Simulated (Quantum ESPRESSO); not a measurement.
# Angle-resolved view of monolayer Al2ZnS4, part 4 of 9

Aim: the bands that angle-resolved photoemission would see on monolayer Al2ZnS4, and the vacuum level.

Quantum ESPRESSO 7.5; DFT, PBEsol, plane waves, ultrasoft GBRV pseudopotentials, scalar-relativistic.

So far, gap on the k-mesh (eV): step 2 (the crystal that the slab is cut from) 0.365.

**6. Projected DOS and spectra**

projwfc.x splits the states by atom and shell, which the spectra need, since each shell has its own cross section.

projwfc.in

```
&projwfc
  prefix = 'pes'
  outdir = './tmp'
  filpdos = 'pes'
  ngauss = 0
  degauss = 0.00882
  DeltaE = 0.05
  Emin = -29.04
  Emax = 12.96
/
```

The run is started by

```sh
> OMP_NUM_THREADS=1 mpirun -n 4 projwfc.x -in projwfc.in > projwfc.out
```

What it wrote:

```text
[banner, memory and clock lines left out]
Program PROJWFC v.7.5 starts

          URL

     ./tmp/pes.save/

     IMPORTANT: XC functional enforced from input :
     Exchange-correlation= PBESOL
                           (   1   4  10   8   0   0   0)
     Any further DFT definition will be discarded
     Please, verify this is what you really want

     negative rho (up, down):  4.303E-04 0.000E+00

     Adding external electric field

     Computed dipole along edir(3) :
        Dipole                0.4118 Ry au,          1.0466 Debye
        Dipole field          0.0027 Ry au,

        Potential amp.       -0.2366 Ry
        Total length         43.5341 bohr

     Gaussian broadening (read from input): ngauss,degauss=   0    0.008820

     Calling projwave ....
     one sub-group per band group will be used

     linear algebra parallelized on   4 procs

  Problem Sizes
  natomwfc =           37
  nx       =           19
  nbnd     =           34
  nkstot   =           74
  npwx     =         2083
  nkb      =          108

     Atomic states used for projection
     (read from pseudopotential files):

     state #   1: atom   1 (S  ), wfc  1 (l=0 m= 1)
     state #   2: atom   1 (S  ), wfc  2 (l=1 m= 1)
     state #   3: atom   1 (S  ), wfc  2 (l=1 m= 2)
     state #   4: atom   1 (S  ), wfc  2 (l=1 m= 3)
     state #   5: atom   2 (Al ), wfc  1 (l=0 m= 1)
     state #   6: atom   2 (Al ), wfc  2 (l=1 m= 1)
     state #   7: atom   2 (Al ), wfc  2 (l=1 m= 2)
     state #   8: atom   2 (Al ), wfc  2 (l=1 m= 3)
     state #   9: atom   3 (S  ), wfc  1 (l=0 m= 1)
     state #  10: atom   3 (S  ), wfc  2 (l=1 m= 1)
     state #  11: atom   3 (S  ), wfc  2 (l=1 m= 2)
     state #  12: atom   3 (S  ), wfc  2 (l=1 m= 3)
     state #  13: atom   4 (Al ), wfc  1 (l=0 m= 1)
     state #  14: atom   4 (Al ), wfc  2 (l=1 m= 1)
     state #  15: atom   4 (Al ), wfc  2 (l=1 m= 2)
     state #  16: atom   4 (Al ), wfc  2 (l=1 m= 3)
     state #  17: atom   5 (S  ), wfc  1 (l=0 m= 1)
     state #  18: atom   5 (S  ), wfc  2 (l=1 m= 1)
     state #  19: atom   5 (S  ), wfc  2 (l=1 m= 2)
     state #  20: atom   5 (S  ), wfc  2 (l=1 m= 3)
     state #  21: atom   6 (Zn ), wfc  1 (l=0 m= 1)
     state #  22: atom   6 (Zn ), wfc  2 (l=1 m= 1)
     state #  23: atom   6 (Zn ), wfc  2 (l=1 m= 2)
     state #  24: atom   6 (Zn ), wfc  2 (l=1 m= 3)
     state #  25: atom   6 (Zn ), wfc  3 (l=2 m= 1)
     state #  26: atom   6 (Zn ), wfc  3 (l=2 m= 2)
     state #  27: atom   6 (Zn ), wfc  3 (l=2 m= 3)
     state #  28: atom   6 (Zn ), wfc  3 (l=2 m= 4)
     state #  29: atom   6 (Zn ), wfc  3 (l=2 m= 5)
     state #  30: atom   6 (Zn ), wfc  4 (l=0 m= 1)
     state #  31: atom   6 (Zn ), wfc  5 (l=1 m= 1)
     state #  32: atom   6 (Zn ), wfc  5 (l=1 m= 2)
     state #  33: atom   6 (Zn ), wfc  5 (l=1 m= 3)
     state #  34: atom   7 (S  ), wfc  1 (l=0 m= 1)
     state #  35: atom   7 (S  ), wfc  2 (l=1 m= 1)
     state #  36: atom   7 (S  ), wfc  2 (l=1 m= 2)
     state #  37: atom   7 (S  ), wfc  2 (l=1 m= 3)

 k =   0.0000000000  0.0000000000  0.0000000000
==== e(   1) =  -123.74094 eV ====
     psi = 0.997*[#  21]+0.001*[#  34]+0.001*[#  35]
    |psi|^2 = 1.000
==== e(   2) =   -78.09023 eV ====
     psi = 1.000*[#  22]
    |psi|^2 = 1.000
==== e(   3) =   -78.05425 eV ====
     psi = 0.545*[#  24]+0.454*[#  23]
    |psi|^2 = 1.000
==== e(   4) =   -78.05425 eV ====
     psi = 0.545*[#  23]+0.454*[#  24]
    |psi|^2 = 1.000
==== e(   5) =   -15.21532 eV ====
     psi = 0.530*[#   1]+0.264*[#   5]+0.101*[#   9]+0.037*[#  13]+0.017*[#  17]
          +0.016*[#  14]+0.013*[#   6]+0.010*[#   2]+0.004*[#  31]+0.003*[#  10]
          +0.002*[#  18]
    |psi|^2 = 0.997
==== e(   6) =   -14.52750 eV ====
     psi = 0.293*[#   9]+0.199*[#  17]+0.196*[#  13]+0.121*[#   6]+0.118*[#   1]
          +0.030*[#  31]+0.014*[#  18]+0.011*[#  10]+0.006*[#  30]+0.006*[#   5]
          +0.001*[#  14]
    |psi|^2 = 0.997
==== e(   7) =   -12.95459 eV ====
     psi = 0.397*[#  17]+0.245*[#   9]+0.190*[#  14]+0.051*[#   6]+0.029*[#  31]
          +0.022*[#  13]+0.019*[#  30]+0.018*[#   1]+0.013*[#  10]+0.010*[#  34]
          +0.003*[#   5]
    |psi|^2 = 0.997
==== e(   8) =   -11.64559 eV ====
     psi = 0.638*[#  34]+0.263*[#  30]+0.042*[#  31]+0.023*[#  25]+0.011*[#  17]
          +0.008*[#  35]+0.005*[#  18]+0.003*[#   9]+0.001*[#  21]+0.001*[#  13]

    |psi|^2 = 0.996
==== e(   9) =    -6.85031 eV ====
     psi = 0.387*[#  10]+0.115*[#   2]+0.103*[#  18]+0.099*[#   5]+0.095*[#   6]
          +0.066*[#  13]+0.038*[#  17]+0.032*[#   1]+0.022*[#  25]+0.021*[#  14]
          +0.008*[#  31]+0.004*[#  30]+0.002*[#  34]+0.002*[#   9]
    |psi|^2 = 0.993
==== e(  10) =    -5.63541 eV ====
     psi = 0.483*[#  29]+0.320*[#  28]+0.060*[#  26]+0.057*[#  36]+0.040*[#  27]
          +0.038*[#  37]+0.001*[#  32]
    |psi|^2 = 0.999
==== e(  11) =    -5.63541 eV ====
     psi = 0.483*[#  28]+0.320*[#  29]+0.060*[#  27]+0.057*[#  37]+0.040*[#  26]
          +0.038*[#  36]+0.001*[#  33]
    |psi|^2 = 0.999
==== e(  12) =    -5.19392 eV ====
     psi = 0.786*[#  25]+0.071*[#   2]+0.058*[#  18]+0.016*[#  30]+0.015*[#   9]
          +0.014*[#   5]+0.012*[#  35]+0.011*[#   6]+0.005*[#   1]+0.005*[#  34]
          +0.003*[#  10]+0.002*[#  13]
    |psi|^2 = 0.999
==== e(  13) =    -5.02128 eV ====
     psi = 0.768*[#  26]+0.117*[#  27]+0.096*[#  29]+0.015*[#  28]+0.003*[#  19]

    |psi|^2 = 0.999
==== e(  14) =    -5.02128 eV ====
     psi = 0.768*[#  27]+0.117*[#  26]+0.096*[#  28]+0.015*[#  29]+0.003*[#  20]

    |psi|^2 = 0.999
==== e(  15) =    -4.38380 eV ====
     psi = 0.425*[#   2]+0.154*[#  18]+0.116*[#  25]+0.060*[#  10]+0.053*[#   9]
          +0.040*[#  31]+0.033*[#  35]+0.028*[#  13]+0.019*[#   5]+0.017*[#   6]
          +0.015*[#  34]+0.010*[#   1]+0.009*[#  17]+0.006*[#  30]+0.005*[#  14]

    |psi|^2 = 0.990
==== e(  16) =    -3.60784 eV ====
     psi = 0.884*[#   3]+0.085*[#   7]+0.012*[#  11]
    |psi|^2 = 0.982
[...]
psi = 0.884*[#   4]+0.085*[#   8]+0.012*[#  12]
[...]
psi = 0.258*[#  18]+0.218*[#  10]+0.187*[#   2]+0.120*[#  35]+0.103*[#  31]
          +0.046*[#  30]+0.021*[#  34]+0.015*[#  17]+0.009*[#   5]+0.004*[#   9]
          +0.002*[#  14]+0.001*[#  25]
[...]
psi = 0.668*[#  11]+0.283*[#  19]+0.017*[#   3]+0.008*[#   7]+0.001*[#  15]

[...]
psi = 0.668*[#  12]+0.283*[#  20]+0.017*[#   4]+0.008*[#   8]+0.001*[#  16]

[...]
psi = 0.498*[#  19]+0.193*[#  11]+0.112*[#  15]+0.108*[#  20]+0.042*[#  12]
          +0.024*[#  16]+0.005*[#   7]+0.004*[#   3]+0.002*[#  32]+0.001*[#  26]
[...]
+0.003*[#  32]+0.002*[#  36]
[...]
k =   0.0000000000  0.2886752688  0.0000000000
[...]
psi = 0.988*[#  21]+0.007*[#  33]+0.003*[#  37]
[...]
psi = 1.000*[#  22]
[...]
psi = 0.999*[#  24]
[...]
psi = 0.998*[#  23]
[...]
+0.006*[#   2]+0.002*[#  10]
[...]
+0.003*[#  30]+0.002*[#  31]+0.001*[#   9]
[...]
psi = 0.711*[#  29]+0.202*[#  26]+0.081*[#  36]+0.004*[#  32]
[...]
+0.001*[#  30]+0.001*[#  33]
[...]
psi = 0.773*[#  26]+0.220*[#  29]+0.005*[#  19]
[...]
+0.002*[#  33]+0.002*[#   1]
[...]
+0.004*[#  36]+0.003*[#  32]+0.001*[#  26]
[...]
k =   0.0000000000  0.3849003584  0.0000000000
[...]
psi = 0.989*[#  21]+0.005*[#  33]+0.004*[#  37]
[...]
psi = 0.999*[#  22]
[...]
psi = 0.999*[#  24]
[...]
psi = 0.998*[#  23]+0.001*[#  36]
[...]
+0.006*[#  27]+0.006*[#  14]+0.002*[#  30]
[...]
psi = 0.623*[#  29]+0.298*[#  26]+0.072*[#  36]+0.004*[#  32]
[...]
psi = 0.671*[#  26]+0.321*[#  29]+0.005*[#  19]
[...]
+0.002*[#  35]+0.001*[#   5]+0.001*[#  31]
[...]
+0.002*[#  16]+0.001*[#   8]+0.001*[#  25]
[...]
+0.003*[#  27]+0.003*[#   2]+0.002*[#  17]
[...]
k =   0.0000000000  0.4811254480  0.0000000000
[...]
psi = 0.991*[#  21]+0.006*[#  37]+0.002*[#  33]
[...]
psi = 0.999*[#  22]
[...]
psi = 0.999*[#  24]
[...]
psi = 0.998*[#  23]+0.001*[#  36]
[...]
psi = 0.566*[#  26]+0.427*[#  29]+0.005*[#  19]
[...]
k =   0.0000000000 -0.5773505376  0.0000000000
[...]
psi = 0.992*[#  21]+0.006*[#  37]
[...]
psi = 0.999*[#  22]
[...]
psi = 0.999*[#  24]
[...]
psi = 0.998*[#  23]+0.001*[#  36]
[...]
psi = 0.520*[#  26]+0.473*[#  29]+0.005*[#  19]
[...]
k =   0.0833333333  0.0481125449  0.0000000000
[...]
psi = 0.994*[#  21]+0.002*[#  32]
[...]
psi = 1.000*[#  22]
[...]
psi = 0.753*[#  23]+0.246*[#  24]
[...]
psi = 0.753*[#  24]+0.246*[#  23]
[...]
k =   0.0833333333  0.1443376345  0.0000000000
[...]
psi = 0.991*[#  21]+0.004*[#  33]+0.001*[#  32]
[...]
psi = 1.000*[#  22]
[...]
psi = 0.750*[#  24]+0.249*[#  23]
[...]
psi = 0.750*[#  23]+0.249*[#  24]
[...]
k =   0.0833333333  0.2405627241  0.0000000000
[...]
psi = 0.988*[#  21]+0.006*[#  33]+0.002*[#  37]
[...]
psi = 1.000*[#  22]
[...]
psi = 0.901*[#  24]+0.098*[#  23]
[...]
psi = 0.900*[#  23]+0.098*[#  24]
[...]
+0.001*[#  15]+0.001*[#  17]
[...]
+0.002*[#  35]+0.001*[#  31]
[...]
+0.002*[#  32]+0.001*[#   1]
[...]
+0.007*[#   1]+0.007*[#  19]+0.007*[#   4]+0.006*[#  11]+0.0
[... cut ...]
[...]
+0.001*[#   8]
[...]
+0.002*[#  33]+0.002*[#   6]+0.002*[#  25]
[...]
+0.003*[#  31]+0.002*[#  19]+0.001*[#  15]
[...]
+0.001*[#   1]+0.001*[#   6]
[...]
+0.002*[#   2]+0.001*[#  37]
[...]
+0.001*[#  37]
[...]
+0.002*[#  16]+0.001*[#  33]
[...]
+0.002*[#   1]+0.002*[#  17]+0.002*[#  29]
[...]
k =  -0.5000000000 -0.2886752696  0.0000000000
[...]
psi = 0.992*[#  21]+0.005*[#  36]+0.002*[#  37]
[...]
psi = 0.999*[#  22]
[...]
psi = 0.749*[#  23]+0.250*[#  24]
[...]
psi = 0.749*[#  24]+0.249*[#  23]+0.001*[#  37]
[...]
+0.001*[#  10]
[...]
+0.003*[#  35]+0.001*[#  36]+0.001*[#  17]
[...]
+0.002*[#  16]+0.001*[#  14]+0.001*[#  27]+0.001*[#  33]
[...]
+0.002*[#   1]+0.002*[#  32]+0.001*[#   7]
[...]
+0.001*[#  16]+0.001*[#  17]+0.001*[#   4]+0.001*[#  19]
[...]
+0.015*[#  36]+0.003*[#  33]+0.001*[#  20]+0.001*[#  32]
[...]
+0.001*[#   5]+0.001*[#  10]+0.001*[#  33]
[...]
+0.001*[#  19]
[...]
+0.002*[#  15]+0.002*[#  17]
[...]
+0.009*[#  11]+0.005*[#  16]+0.003*[#  20]+0.002*[#  15]
[...]
+0.002*[#  36]+0.001*[#  31]
[...]
+0.001*[#  26]
[...]
+0.002*[#   8]
[...]
+0.003*[#  36]+0.002*[#  15]+0.002*[#   7]+0.001*[#  32]
[...]
+0.003*[#  19]+0.002*[#  16]+0.001*[#  11]
[...]
+0.003*[#  12]+0.002*[#  36]+0.002*[#  28]+0.001*[#   5]
[...]
+0.001*[#  12]
    |psi|^2 = 0.840
==== e(  27) =     1.41363 eV ====
     psi = 0.340*[#  13]+0.079*[#   5]+0.067*[#  11]+0.052*[#  19]+0.031*[#   3]
[...]
+0.002*[#  16]+0.001*[#   1]+0.001*[#   6]+0.001*[#   7]
    |psi|^2 = 0.728
==== e(  28) =     2.41293 eV ====
     psi = 0.235*[#   5]+0.106*[#   6]+0.083*[#   9]+0.062*[#   3]+0.048*[#  10]
[...]
+0.003*[#   8]+0.003*[#  32]+0.002*[#  30]+0.002*[#  37]
    |psi|^2 = 0.806
==== e(  29) =     3.83787 eV ====
     psi = 0.156*[#  14]+0.049*[#   6]+0.031*[#   9]+0.031*[#   7]+0.031*[#  15]
[...]
|psi|^2 = 0.475
==== e(  30) =     4.63178 eV ====
     psi = 0.136*[#  14]+0.088*[#  31]+0.086*[#  15]+0.081*[#  17]+0.072*[#  30]
[...]
|psi|^2 = 0.720
==== e(  31) =     4.78137 eV ====
     psi = 0.331*[#   8]+0.135*[#  16]+0.110*[#   7]+0.083*[#   4]+0.045*[#  15]
[...]
|psi|^2 = 0.792
==== e(  32) =     5.39315 eV ====
     psi = 0.202*[#  32]+0.167*[#  31]+0.112*[#  34]+0.067*[#  33]+0.025*[#  14]
[...]
+0.009*[#  10]+0.008*[#   2]+0.007*[#   8]+0.004*[#   1]+0.004*[#  29]
          +0.003*[#  17]+0.003*[#  15]+0.003*[#   5]+0.003*[#  19]+0.002*[#  18]
          +0.001*[#  28]+0.001*[#   3]+0.001*[#  16]
    |psi|^2 = 0.713
==== e(  33) =     5.61863 eV ====
     psi = 0.266*[#  30]+0.061*[#  36]+0.042*[#  14]+0.042*[#  31]+0.040*[#  18]
          +0.034*[#   6]+0.023*[#  34]+0.020*[#  37]+0.019*[#  19]+0.013*[#  32]
          +0.013*[#  11]+0.009*[#  35]+0.007*[#   3]+0.006*[#  20]+0.005*[#   7]
          +0.004*[#  33]+0.004*[#  12]+0.004*[#  17]+0.003*[#  10]+0.002*[#   2]
          +0.002*[#   4]+0.002*[#  13]+0.002*[#  21]+0.002*[#   9]+0.002*[#   8]
          +0.002*[#  29]
    |psi|^2 = 0.632
==== e(  34) =     6.58747 eV ====
     psi = 0.170*[#  31]+0.054*[#   7]+0.020*[#  13]+0.019*[#  18]+0.018*[#   8]
          +0.017*[#   6]+0.016*[#  11]+0.015*[#  19]+0.015*[#   3]+0.014*[#  15]
          +0.012*[#   5]+0.011*[#  32]+0.010*[#  34]+0.007*[#   1]+0.006*[#   2]
          +0.005*[#  12]+0.005*[#  20]+0.005*[#   4]+0.005
```

It took 2.7 s on 4 MPI ranks of Intel Xeon Platinum 8488C (Sapphire Rapids), shared host; 10 s of CPU time.

This step gave:

```
zero of energy                                 : Fermi level
share of occupied states in no projected shell : 0.0065 of the occupied states in the window
DOS at the Fermi level                         : 0.9088 states/eV/cell
```

The DOS has structure finer than the step of the table below, so its rows give means over 0.5 eV, whole bins alone (the curve runs from -17.9 to 3.28 eV). Peaks (eV: height): total -13.52: 5.99, -6.42: 15.3, -6.02: 18.1, -2.82: 6.16; S 3p -6.52: 4.27, -4.92: 4.36, -2.82: 5.19, -0.82: 4.40; Zn 3d -6.02: 14.8; Al 3p -6.52: 1.13, 0.78: 1.17, 2.18: 1.22, 2.98: 2.17; S 3s -15.02: 2.82, -14.32: 2.08, -13.52: 4.72, -11.72: 2.46.

DOS against E, zero at the Fermi level; means over each step; 7 of 8 lines; values in states/eV/cell:

| E (eV) | total | S 3p | Zn 3d | Al 3p | S 3s | Al 3s | Zn 4p |
| --- | --- | --- | --- | --- | --- | --- | --- |
| -17.0 | 0 | 0 | 0 | 0 | 0 | 0 | 0 |
| -16.5 | 0.0253 | 4.0e-4 | 0 | 0.00139 | 0.0163 | 0.00706 | 8.4e-5 |
| -16.0 | 0.765 | 0.0137 | 0 | 0.0900 | 0.491 | 0.166 | 0.00177 |
| -15.5 | 1.70 | 0.0309 | 1.5e-4 | 0.307 | 1.13 | 0.214 | 0.0123 |
| -15.0 | 2.97 | 0.0384 | 3.6e-4 | 0.611 | 2.10 | 0.188 | 0.0199 |
| -14.5 | 2.05 | 0.0226 | 4.3e-4 | 0.482 | 1.43 | 0.0934 | 0.0105 |
| -14.0 | 1.13 | 0.0114 | 6.7e-4 | 0.230 | 0.818 | 0.0343 | 0.0237 |
| -13.5 | 3.33 | 0.0343 | 0.00665 | 0.471 | 2.59 | 0.0872 | 0.0959 |
| -13.0 | 0.0386 | 3.7e-4 | 2.6e-4 | 0.00449 | 0.0294 | 6.1e-4 | 0.00125 |
| -12.5 | 0.807 | 0.00993 | 0.0244 | 7.9e-4 | 0.518 | 0.00112 | 0.108 |
| -12.0 | 2.20 | 0.0161 | 0.123 | 0.00163 | 1.49 | 0.00125 | 0.424 |
| -11.5 | 0.987 | 0.00437 | 0.0702 | 2.7e-4 | 0.698 | 9.7e-5 | 0.191 |
| -11.0 | 1.9e-5 | 0 | 0 | 0 | 1.4e-5 | 0 | 3.8e-6 |
| -10.5 | 0 | 0 | 0 | 0 | 0 | 0 | 0 |
| -10.0 | 0 | 0 | 0 | 0 | 0 | 0 | 0 |
| -9.5 | 0 | 0 | 0 | 0 | 0 | 0 | 0 |
| -9.0 | 0.280 | 0.170 | 6.1e-5 | 0.0241 | 0.00401 | 0.0788 | 9.6e-5 |
| -8.5 | 1.78 | 1.07 | 0.00100 | 0.123 | 0.0496 | 0.513 | 4.2e-4 |
| -8.0 | 2.08 | 1.25 | 0.0187 | 0.128 | 0.127 | 0.526 | 0.00667 |
| -7.5 | 2.06 | 1.24 | 0.0286 | 0.163 | 0.108 | 0.494 | 0.00755 |
| -7.0 | 1.29 | 0.764 | 0.125 | 0.184 | 0.0468 | 0.151 | 0.00192 |
| -6.5 | 11.2 | 3.18 | 6.79 | 0.776 | 0.102 | 0.116 | 0.0668 |
| -6.0 | 13.2 | 2.32 | 9.94 | 0.532 | 0.125 | 0.128 | 0.0759 |
| -5.5 | 5.47 | 2.89 | 1.46 | 0.643 | 0.197 | 0.169 | 0.0547 |
| -5.0 | 4.16 | 3.04 | 0.210 | 0.507 | 0.0926 | 0.0519 | 0.0398 |
| -4.5 | 4.41 | 3.29 | 0.174 | 0.506 | 0.0744 | 0.0341 | 0.0545 |
| -4.0 | 3.75 | 2.90 | 0.147 | 0.292 | 0.108 | 0.0284 | 0.0651 |
| -3.5 | 3.53 | 2.90 | 0.0701 | 0.193 | 0.0985 | 0.0287 | 0.0996 |
| -3.0 | 4.12 | 3.47 | 0.118 | 0.136 | 0.0456 | 0.0246 | 0.246 |
| -2.5 | 2.40 | 1.89 | 0.117 | 0.0599 | 0.0270 | 0.0123 | 0.209 |
| -2.0 | 1.04 | 0.697 | 0.0853 | 0.00483 | 0.0233 | 0.00727 | 0.158 |
| -1.5 | 1.35 | 0.984 | 0.0922 | 0.00534 | 0.0234 | 0.00767 | 0.197 |
| -1.0 | 3.76 | 3.05 | 0.182 | 0.0403 | 0.0968 | 0.0271 | 0.266 |
| -0.5 | 1.66 | 1.36 | 0.0939 | 0.0149 | 0.0258 | 0.00789 | 0.119 |
| 0.0 | 0.993 | 0.407 | 0.0393 | 0.258 | 0.0685 | 0.0891 | 0.0407 |
| 0.5 | 1.75 | 0.334 | 0.00284 | 0.557 | 0.138 | 0.423 | 0.00430 |
| 1.0 | 2.64 | 0.572 | 0.00161 | 0.755 | 0.150 | 0.703 | 0.00550 |
| 1.5 | 2.28 | 0.529 | 0.00123 | 0.391 | 0.143 | 0.757 | 0.0130 |
| 2.0 | 3.69 | 0.858 | 0.00158 | 0.896 | 0.287 | 1.00 | 0.0184 |
| 2.5 | 1.54 | 0.283 | 5.0e-4 | 0.631 | 0.0914 | 0.243 | 0.00415 |
| 3.0 | 4.14 | 0.402 | 0.00177 | 1.68 | 0.235 | 0.163 | 0.0435 |

This run's widths, added to any smearing of the DOS itself: Gaussian 0.45 eV, Lorentzian 0.1 eV plus 0.03 an eV of depth. Table of intensity by binding energy, zero at the Fermi level; values in % of the maximum within 13 eV:

| binding energy (eV) | 21.2 eV | 100 eV | 150 eV | 1486.7 eV | 9251.7 eV |
| --- | --- | --- | --- | --- | --- |
| -1 | 0.856 | 0.325 | 0.270 | 0.312 | 0.545 |
| 0 | 5.86 | 1.94 | 1.55 | 2.05 | 3.91 |
| 1 | 43.5 | 9.04 | 7.93 | 11.2 | 17.9 |
| 2 | 17.0 | 4.28 | 3.71 | 4.86 | 9.04 |
| 3 | 75.7 | 19.2 | 14.4 | 13.6 | 16.1 |
| 4 | 81.7 | 25.0 | 18.0 | 16.0 | 28.5 |
| 5 | 98.0 | 37.8 | 27.4 | 22.2 | 31.4 |
| 6 | 92.6 | 96.0 | 95.1 | 94.6 | 51.5 |
| 7 | 40.6 | 24.2 | 21.1 | 20.7 | 20.7 |
| 8 | 40.3 | 16.1 | 11.2 | 12.0 | 28.0 |
| 9 | 13.7 | 5.96 | 4.01 | 3.95 | 9.11 |
| 10 | 1.98 | 1.25 | 0.968 | 1.58 | 5.51 |
| 11 | 0.966 | 1.31 | 1.08 | 3.46 | 17.3 |
| 12 | - | 4.20 | 3.67 | 17.5 | 97.7 |
| 13 | - | 4.28 | 3.13 | 12.2 | 63.7 |
| 14 | - | 10.5 | 7.24 | 24.7 | 123 |
| 15 | - | 20.0 | 12.6 | 32.8 | 150 |
| 16 | - | 8.50 | 5.29 | 13.1 | 58.3 |
| 17 | - | 1.41 | 0.903 | 2.27 | 10.2 |

Maxima picked by a test of local sharpness, so broad peaks and shoulders can be missing; peaks within 0.45 eV of a curve's cut are left out. Valence peaks, by row:

| photon energy (eV) | binding energy (eV) | height (% of the maximum within 13 eV) | main shell | its share (%) |
| --- | --- | --- | --- | --- |
| 21.2 | 7.747 | 44.51 | S 3p | 93.6 |
| 21.2 | 6.197 | 93.19 | S 3p | 81.31 |
| 21.2 | 5.447 | 97.21 | S 3p | 94.47 |
| 21.2 | 4.848 | 100 | S 3p | 98.31 |
| 21.2 | 2.897 | 77.94 | S 3p | 98.77 |
| 21.2 | 0.8975 | 45.97 | S 3p | 97.97 |
| 100 | 15.1 | 20.34 | S 3s | 88.38 |
| 100 | 11.9 | 4.308 | S 3s | 69.59 |
| 100 | 7.747 | 17.52 | S 3p | 66.02 |
| 100 | 6.147 | 100 | Zn 3d | 75.05 |
| 100 | 2.897 | 19.51 | S 3p | 88.03 |
| 100 | 0.8975 | 9.376 | S 3p | 75.1 |
| 150 | 15.1 | 12.75 | S 3s | 89.06 |
| 150 | 13.65 | 7.675 | S 3s | 88.57 |
| 150 | 7.697 | 12.52 | S 3p | 61.37 |
| 150 | 6.147 | 100 | Zn 3d | 83.67 |
| 150 | 2.897 | 14.8 | S 3p | 84.81 |
| 150 | 0.8975 | 8.235 | S 3p | 71.42 |
| 1487 | 15.05 | 32.96 | S 3s | 95.24 |
| 1487 | 13.6 | 28.92 | S 3s | 96.29 |
| 1487 | 11.9 | 18.01 | S 3s | 88.14 |
| 1487 | 7.697 | 13.9 | S 3p | 35.98 |
| 1487 | 6.147 | 100 | Zn 3d | 86.73 |
| 1487 | 2.897 | 14.05 | S 3p | 75.04 |
| 1487 | 0.8975 | 11.63 | S 3p | 64.54 |
| 9252 | 15 | 150.7 | S 3s | 96.95 |
| 9252 | 13.6 | 147.8 | S 3s | 97.56 |
| 9252 | 11.9 | 100 | S 3s | 92.85 |
| 9252 | 7.747 | 31.59 | Al 3s | 45.05 |
| 9252 | 6.147 | 53.09 | Zn 3d | 48.33 |
| 9252 | 4.798 | 31.77 | Zn 4s | 39.03 |
| 9252 | 0.9475 | 18.21 | S 3s | 41.49 |

(Continued in part 5 of 9.)

[Logs are printed without paths, hosts, clocks, repeated set-up lines and the standing remarks that a program may print on its own settings, such as how far it seeks lower states.]

[Hosts, paths, dates, database ids (printed as entryN), source tags and the programs' standing remarks are cut or masked in the printed files.]

[Maps of the electrostatic potential energy from the unnamed code leave out the sawtooth potential of an applied field or a dipole correction, so their vacuum need not be flat; work functions include it.]
